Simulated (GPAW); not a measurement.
## Monolayer T-NbTe2: surface electronic structure

Wanted: the bands by layer, the work function or ionisation potential, and valence spectra of monolayer T-NbTe2. The plain 1×1 cell leaves out the charge-density wave that the real sheet forms. Spin–orbit coupling is left out of the bands unless a step names it.

Program: GPAW 26.7.0. Level of theory: DFT, PBEsol, PAW datasets of GPAW, plane waves, scalar-relativistic, in the first sound run; inputs show where later runs differ. Results are calculated unless marked as measured.

Most raw output is cut from this account.

## 1. The starting structure

Symmetry: P-3m1, No. 164, trigonal system. The conventional cell has a = 3.720 Å, b = 3.720 Å, c = 7.148 Å, α = 90.00°, β = 90.00°, γ = 120.00°. Nearest to Te lie 3 Nb at 2.81 Å. Nb has 6 Te at 2.81 Å nearest. Farther neighbours and most contacts between anions are not listed.

Structure file:

```cif
data_structure
_symmetry_space_group_name_H-M 'P-3m1'
_symmetry_Int_Tables_number 164
_cell_length_a 3.7205
_cell_length_b 3.7205
_cell_length_c 7.1483
_cell_angle_alpha 90.000
_cell_angle_beta 90.000
_cell_angle_gamma 120.000
_cell_volume 85.69
loop_
_atom_site_label
_atom_site_type_symbol
_atom_site_symmetry_multiplicity
_atom_site_Wyckoff_symbol
_atom_site_fract_x
_atom_site_fract_y
_atom_site_fract_z
_atom_site_occupancy
Te1 Te 2 d 0.33333 0.66667 0.25437 1
Nb1 Nb 1 a 0.00000 0.00000 0.00000 1
```

## 2. The crystal that the slab is cut from

The crystal itself, as given and without relaxation, is the reference for what the surface changes.

Input file run.py:

```python
import json
import numpy as np
from ase import Atoms
from ase.parallel import paropen
from gpaw import GPAW, PW, FermiDirac, Mixer, MixerDif, setup_paths

setup_paths.insert(0, '.')
atoms = Atoms(['Te', 'Te', 'Nb'],
              cell=[[3.720464, 0.0, 0.0], [-1.860232, 3.222016, 0.0], [0.0, 0.0, 7.148266]],
              scaled_positions=[[0.333333, 0.666667, 0.254368], [0.666667, 0.333333, 0.745632], [0.0, 0.0, 0.0]],
              pbc=(True, True, True))
params = dict(mode=PW(420),
              xc='PBEsol',
              kpts={'size': (6, 6, 4), 'gamma': True},
              occupations=FermiDirac(0.05),
              nbands=-4,
              maxiter=200,
              txt='gs.txt')
atoms.calc = calc = GPAW(**params)
atoms.get_potential_energy()
ef = calc.get_fermi_level()
nk, ns = len(calc.get_ibz_k_points()), calc.get_number_of_spins()
out = dict(free=atoms.get_potential_energy(force_consistent=True), ef=ef, nel=calc.get_number_of_electrons(), cell=atoms.cell[:], frac=atoms.get_scaled_positions(wrap=False),
           eig=[[calc.get_eigenvalues(k, s) for k in range(nk)] for s in range(ns)], forces=atoms.get_forces(apply_constraint=False))
with paropen('out.json', 'w') as f:
    json.dump(out, f, default=lambda a: a.tolist())
```

Run with:

```sh
gpaw-setup -f PBEsol Te > setup.log
gpaw-setup -f PBEsol Nb > setup.log
OMP_NUM_THREADS=1 mpirun -n 4 gpaw python run.py > run.log
```

Elapsed: 14 s, on 4 MPI ranks of Arm Neoverse V1, shared host.

This step gave:

```
free energy  : -19.51 eV
Fermi energy : 6.811 eV
```

## 3. Relaxation

System of this step: NbTe2. The cell holds 3 atoms: 2 Te and 1 Nb. Cell: a = 3.720 Å, b = 3.720 Å, c = 18.637 Å, α = 90.0°, β = 90.0°, γ = 120.0°. It derives from NbTe2. How the cell was made: sheets cut from a layered crystal; 1 sheet. Regions: L1, 1 atom (1 Te); L2, 1 atom (1 Nb); L3, 1 atom (1 Te). Vacuum lies along c.

The cut or typed positions aren't at rest, and spectra shift with geometry, so the relaxation comes first.

Input file run.py:

```python
import json
import numpy as np
from ase import Atoms
from ase.parallel import paropen
from gpaw import GPAW, PW, FermiDirac, Mixer, MixerDif, setup_paths
from ase.constraints import FixAtoms
from ase.optimize import BFGS

setup_paths.insert(0, '.')
atoms = Atoms(['Te', 'Nb', 'Te'],
              cell=[[3.720464, 0.0, 0.0], [-1.860232, 3.222016, 0.0], [0.0, 0.0, 18.636577]],
              scaled_positions=[[0.333333, 0.666667, 0.597566], [0.0, 0.0, 0.5], [0.666667, 0.333333, 0.402434]],
              pbc=(True, True, True))
params = dict(mode=PW(420),
              xc='PBEsol',
              kpts={'size': (12, 12, 1), 'gamma': True},
              occupations=FermiDirac(0.05),
              nbands=-8,
              maxiter=200,
              txt='gs.txt',
              mixer=Mixer(0.05, 8, 80))
atoms.calc = calc = GPAW(**params)
opt = BFGS(atoms, trajectory='relax.traj', logfile='relax.log')
done = opt.run(fmax=0.03, steps=45)
atoms.get_potential_energy()
ef = calc.get_fermi_level()
nk, ns = len(calc.get_ibz_k_points()), calc.get_number_of_spins()
out = dict(free=atoms.get_potential_energy(force_consistent=True), ef=ef, nel=calc.get_number_of_electrons(), cell=atoms.cell[:], frac=atoms.get_scaled_positions(wrap=False),
           eig=[[calc.get_eigenvalues(k, s) for k in range(nk)] for s in range(ns)], forces=atoms.get_forces(apply_constraint=False), done=bool(done))
out['v'] = calc.get_electrostatic_potential().mean(axis=(0, 1))
with paropen('out.json', 'w') as f:
    json.dump(out, f, default=lambda a: a.tolist())
```

Wall time 2.1 min (4 MPI ranks).

The steps of the relaxation:

```tsv
step	energy less that of the first step (eV)	largest force (eV/Å)
1	0.0000	0.2914
2	-0.0023	0.2532
3	-0.0087	0.0368
4	-0.0088	0.0020
```

The atoms that moved most (Å):

```tsv
atom	dx	dy	dz	length
Te3	0.000	0.000	0.028	0.028
Te1	0.000	0.000	-0.028	0.028
```

The relaxed structure:

```xyz
3
Lattice="3.7205 0.0000 0.0000 -1.8602 3.2220 0.0000 0.0000 0.0000 18.6366" Properties=species:S:1:pos:R:3
Te    0.0000    2.1480   11.1083
Nb    0.0000    0.0000    9.3183
Te    1.8602    1.0740    7.5282
```

Numbers from this step:

- free energy: -19.40 eV
- Fermi energy: -0.3412 eV
- work function, upper face: 4.726 eV
- work function, lower face: 4.726 eV

The relaxation ends 2.9 meV an atom lower, with a reported largest force of 0.0020 eV/Å.

## 4. Layer-resolved bands, DOS and potential

The main run: bands along the zone's path, the DOS and the planar potential.

Input file run.py:

```python
import json
import numpy as np
from ase import Atoms
from ase.parallel import paropen
from gpaw import GPAW, PW, FermiDirac, Mixer, MixerDif, setup_paths

setup_paths.insert(0, '.')
atoms = Atoms(['Te', 'Nb', 'Te'],
              cell=[[3.720464, 0.0, 0.0], [-1.860232, 3.222016, 0.0], [0.0, 0.0, 18.636577]],
              scaled_positions=[[0.333333, 0.666667, 0.596051], [-0.0, -0.0, 0.5], [0.666667, 0.333333, 0.403949]],
              pbc=(True, True, True))
params = dict(mode=PW(420),
              xc='PBEsol',
              kpts={'size': (12, 12, 1), 'gamma': True},
              occupations=FermiDirac(0.05),
              nbands=-8,
              maxiter=200,
              txt='gs.txt',
              mixer=Mixer(0.05, 8, 80))
atoms.calc = calc = GPAW(**params)
atoms.get_potential_energy()
ef = calc.get_fermi_level()
nk, ns = len(calc.get_ibz_k_points()), calc.get_number_of_spins()
out = dict(free=atoms.get_potential_energy(force_consistent=True), ef=ef, nel=calc.get_number_of_electrons(), cell=atoms.cell[:], frac=atoms.get_scaled_positions(wrap=False),
           eig=[[calc.get_eigenvalues(k, s) for k in range(nk)] for s in range(ns)], forces=atoms.get_forces(apply_constraint=False))
out['v'] = calc.get_electrostatic_potential().mean(axis=(0, 1))
out['site_potential'] = calc.get_atomic_electrostatic_potentials()
dos = calc.dos(shift_fermi_level=False)
e = ef + np.arange(-30, 12, 0.05)
out['e'], out['dos'] = e - ef, dos.raw_dos(e, width=0.15)
kpts = [[0.333333, 0.333333, 0.0], [0.316667, 0.316667, 0.0], [0.3, 0.3, 0.0], [0.283333, 0.283333, 0.0], ..., [0.35, 0.3, 0.0]]  # list cut here
bands = calc.fixed_density(kpts=kpts, symmetry='off', txt='bands.txt', convergence={'bands': -2})
out['band_e'] = [[bands.get_eigenvalues(k, s) for k in range(len(kpts))] for s in range(ns)]
bands.write('bands.gpw', mode='all')
with paropen('out.json', 'w') as f:
    json.dump(out, f, default=lambda a: a.tolist())
```

Elapsed: 65 s, on 4 MPI ranks.

This step gave:

```
Fermi energy              : -0.3415 eV
work function, upper face : 4.727 eV
work function, lower face : 4.727 eV
DOS at the Fermi level    : 2.532 states/eV/cell
```

A(k,E), total over k along the path and E. Zero: Fermi level.

Ten even steps from '_' (0.01 eV⁻¹) to '@' (4.46 eV⁻¹), each cell a mean:
```
==::________..++++--..______..--::..--::__________::--::--==
__..----------..________________::::..______________..::..__
____::--==--..____________________........------------..____
++==::......::==++++--......--==++++****++==------====******
******++==------::--==**##**==--::....________________..==++
______::----::........::::::..______________________::--..__
____________::------++@@@@@@**==--::..__________..--..______
______________..::==++..__..========++++++++++++::__________
__________..------++::______..======--::::::::::::__________
______..--::..==**--------------::..::--::......::--________
....----..==**==------++##++----++==----======----==++--::..
%%##++**##==..--....----..----..__--....::--------==++**##%%
::--++**==::--..::--..______..--::..--..----------====++--::
..--::....++**==::______________..--==++::____________..--..
@@++====**==::--::______________::----====--------------++@@
::------..______..----::::::----::______--..__________::--::
______________________......______________::--::::----..____
____________________________________________......__________
____________________________________________________________
____________________________________________________________
____________________________________________________________
____________________________________________________________
```
Columns: k along the path (Å⁻¹) from 0 to 2.66; rows upwards: E (eV) from -7.7 to 3.07.

A(k,E), top over k along the path and E. Zero: Fermi level.

Values in eV⁻¹, 12 rows by 16 columns, each cell a mean:
```
0.22 0.21 0.20 0.33 0.45 0.19 0.03 0.09 0.31 0.28 0.17 0.04 0.04 0.17 0.25 0.22
0.09 0.11 0.18 0.20 0.19 0.15 0.07 0.11 0.28 0.31 0.29 0.18 0.10 0.11 0.15 0.10
0.30 0.34 0.33 0.30 0.38 0.53 0.73 0.63 0.34 0.21 0.09 0.04 0.02 0.03 0.13 0.29
0.02 0.03 0.07 0.15 0.20 0.38 0.41 0.45 0.29 0.19 0.09 0.07 0.10 0.24 0.11 0.02
0.02 0.03 0.10 0.36 0.48 0.43 0.06 0.19 0.54 0.56 0.48 0.50 0.49 0.14 0.03 0.02
0.13 0.33 0.40 0.53 0.52 0.32 0.52 0.41 0.40 0.35 0.50 0.41 0.36 0.55 0.34 0.14
0.81 0.79 0.70 0.29 0.23 0.22 0.12 0.19 0.20 0.29 0.19 0.40 0.43 0.50 0.72 0.79
0.51 0.42 0.54 0.60 0.24 0.03 0.02 0.02 0.10 0.44 0.60 0.33 0.27 0.28 0.34 0.51
0.38 0.40 0.18 0.04 0.16 0.23 0.23 0.23 0.22 0.09 0.20 0.32 0.22 0.23 0.34 0.37
0.02 0.02 0.01 0.01 0.01 0.02 0.02 0.02 0.01 0.01 0.01 0.11 0.29 0.26 0.06 0.02
0.01 0.01 0.01 0.01 0.00 0.00 0.01 0.00 0.00 0.00 0.01 0.01 0.01 0.01 0.01 0.01
0.00 0.00 0.00 0.00 0.00 0.00 0.00 0.00 0.00 0.00 0.00 0.00 0.01 0.01 0.00 0.00
```
Columns: k along the path (Å⁻¹) from 0 to 2.66; rows upwards: E (eV) from -7.7 to 3.07.

A(k,E), middle over k along the path and E. Zero: Fermi level.

Ten even steps from '_' (0.00 eV⁻¹) to '@' (1.82 eV⁻¹), each cell a mean:
```
--::________..----::__________......::..__________......::--
__..--::::::::__________________....__________________..____
__..--**++==::________________________..::==++++++++==..____
****==::....--====::..______..::--==**##%%############@@%%##
######**==----::....::......::::....__________________..==##
____..::--==::..______..::..________________________::::..__
____________::------==@@@@@@++--::::____________..::..______
________________..::--..__..::------====----::::..__________
________________..::..________....................__________
________..____::--................____..________....________
__......__..--::::----++##++------::::::::::::....::::....__
==------::..__......::--..::--..__..____......::::::::::--==
____..::--....__..::..________::::__....::::--------::..____
__________--==--..______________..::----..__________________
::....::::::..--::______________..----::....____________..::
________________..::--::::::----..______..__________________
______________________......______________....____..________
____________________________________________________________
____________________________________________________________
____________________________________________________________
____________________________________________________________
____________________________________________________________
```
Columns: k along the path (Å⁻¹) from 0 to 2.66; rows upwards: E (eV) from -7.7 to 3.07.

Peaks of A(k,E) at the labelled points: for each region the eleven nearest the zero at most, each over 6 % of that point's highest, and the highest may be left out; weight and spread sum the levels within three half widths or 0.3 eV, so near peaks share levels. Peaks of the spectral function, the first 40 of 53 rows:

```tsv
point	weight on	E (eV)	A (1/eV)	weight near the peak	rms spread of levels (eV)
K	total	-4.08	7.783	3	0.056
K	total	-2.8	3.793	1	0
K	total	-2.48	6.668	2	0
K	total	1.14	8.986	3	0.026
K	total	3.1	6.391	2	0
K	top	-4.08	2.092	0.822	0.057
K	top	-2.8	1.364	0.379	0
K	top	-2.48	1.764	0.519	0
K	top	1.16	1.146	0.366	0.015
K	top	3.1	1.207	0.378	0
K	middle	-4.06	0.886	0.298	0.04
K	middle	-2.48	1.672	0.524	0
K	middle	1.14	4.345	1.463	0.027
K	middle	3.1	2.189	0.684	0
Γ	total	-4.74	3.197	1	0
Γ	total	-2.18	6.55	2	0
Γ	total	-1.8	3.607	1	0
Γ	total	0.04	9.573	3	0.009
Γ	total	0.98	6.475	2	0
Γ	top	-4.74	0.761	0.238	0
Γ	top	-2.18	1.021	0.301	0
Γ	top	-1.8	1.09	0.323	0
Γ	top	0.04	1.123	0.346	0.009
Γ	top	0.98	2.494	0.78	0
Γ	middle	-4.74	1.231	0.385	0
Γ	middle	-2.18	2.837	0.888	0
Γ	middle	-1.8	0.512	0.102	0
Γ	middle	0.04	4.177	1.316	0.007
Γ	middle	0.98	0.271	0.069	0
M	total	-5.28	3.222	1	0
M	total	-4.12	3.244	1	0
M	total	-3.08	3.332	1	0
M	total	-2.44	3.396	1	0
M	total	-1.9	3.379	1	0
M	total	-0.8	4.416	2	0.071
M	total	-0.7	4.406	2	0.071
M	total	1.4	3.321	1	0
M	total	1.92	3.304	1	0
M	top	-5.28	0.992	0.308	0
M	top	-4.12	1.226	0.381	0
```

From the Fermi level. Planar mean, electrostatic potential against z:

z (Å), planar mean, electrostatic potential (eV) and a bar from the least value:
```
      0.0        4.7 ##############################
      0.5        4.7 ##############################
      1.0        4.7 ##############################
      1.5        4.7 ##############################
      2.0        4.7 ##############################
      2.5        4.7 ##############################
      3.0        4.7 ##############################
      3.5        4.7 ##############################
      4.0        4.7 ##############################
      4.5        4.7 ##############################
      5.0        4.7 ##############################
      5.5        4.5 ##############################
      6.0        3.9 #############################
      6.5        1.5 ##########################
      7.0       -6.9 ###############
      7.5      -18.0 
      8.0       -9.6 ###########
      8.5       -4.3 ##################
      9.0      -12.0 ########
      9.5      -14.4 #####
     10.0       -5.4 #################
     10.5       -6.8 ###############
     11.0      -17.5 #
     11.5      -10.7 ##########
     12.0        0.0 ########################
     12.5        3.5 ############################
     13.0        4.4 ##############################
     13.5        4.7 ##############################
     14.0        4.7 ##############################
     14.5        4.7 ##############################
     15.0        4.7 ##############################
     15.5        4.7 ##############################
     16.0        4.7 ##############################
     16.5        4.7 ##############################
     17.0        4.7 ##############################
     17.5        4.7 ##############################
     18.0        4.7 ##############################
     18.5        4.7 ##############################
```

The DOS has structure finer than the step of the table below, so its rows give means over 0.5 eV, whole bins alone (the curve runs from -13.6 to 4.1 eV). Peaks (eV: height): -10.70: 4.31, -4.00: 5.49, -2.50: 4.12, -1.50: 3.42, -0.10: 3.15, 1.20: 4.84, 3.70: 4.38.

DOS against E, zero at the Fermi level; means over each step:

E (eV), DOS (states/eV/cell) and a bar:
```
    -13.0       0.00 
    -12.5       0.10 #
    -12.0       0.62 #####
    -11.5       1.28 #########
    -11.0       3.24 ########################
    -10.5       2.73 ####################
    -10.0       0.03 
     -9.5       0.00 
     -9.0       0.00 
     -8.5       0.00 
     -8.0       0.00 
     -7.5       0.00 
     -7.0       0.00 
     -6.5       0.00 
     -6.0       0.00 
     -5.5       0.10 #
     -5.0       0.87 ######
     -4.5       1.68 ############
     -4.0       3.73 ###########################
     -3.5       2.05 ###############
     -3.0       3.26 ########################
     -2.5       3.77 ############################
     -2.0       3.46 #########################
     -1.5       2.71 ####################
     -1.0       1.57 ###########
     -0.5       1.43 ##########
      0.0       2.18 ################
      0.5       1.00 #######
      1.0       2.97 ######################
      1.5       4.10 ##############################
      2.0       1.25 #########
      2.5       1.91 ##############
      3.0       1.80 #############
      3.5       3.14 #######################
```

Electrostatic potential energy averaged over the atom's compensation charge by atom:

```tsv
atom	electrostatic potential energy averaged over the atom's compensation charge (eV)
Te1	-133
Nb2	-97
Te3	-133
```

[end of part 1 of 2]

[Logs are printed without paths, hosts, clocks, repeated set-up lines and the standing remarks that a program may print on its own settings, such as how far it seeks lower states.]

[Hosts, paths, dates, database ids (printed as entryN), source tags and the programs' standing remarks are cut or masked in the printed files.]

[Maps of the electrostatic potential energy from the unnamed code leave out the sawtooth potential of an applied field or a dipole correction, so their vacuum need not be flat; work functions include it.]
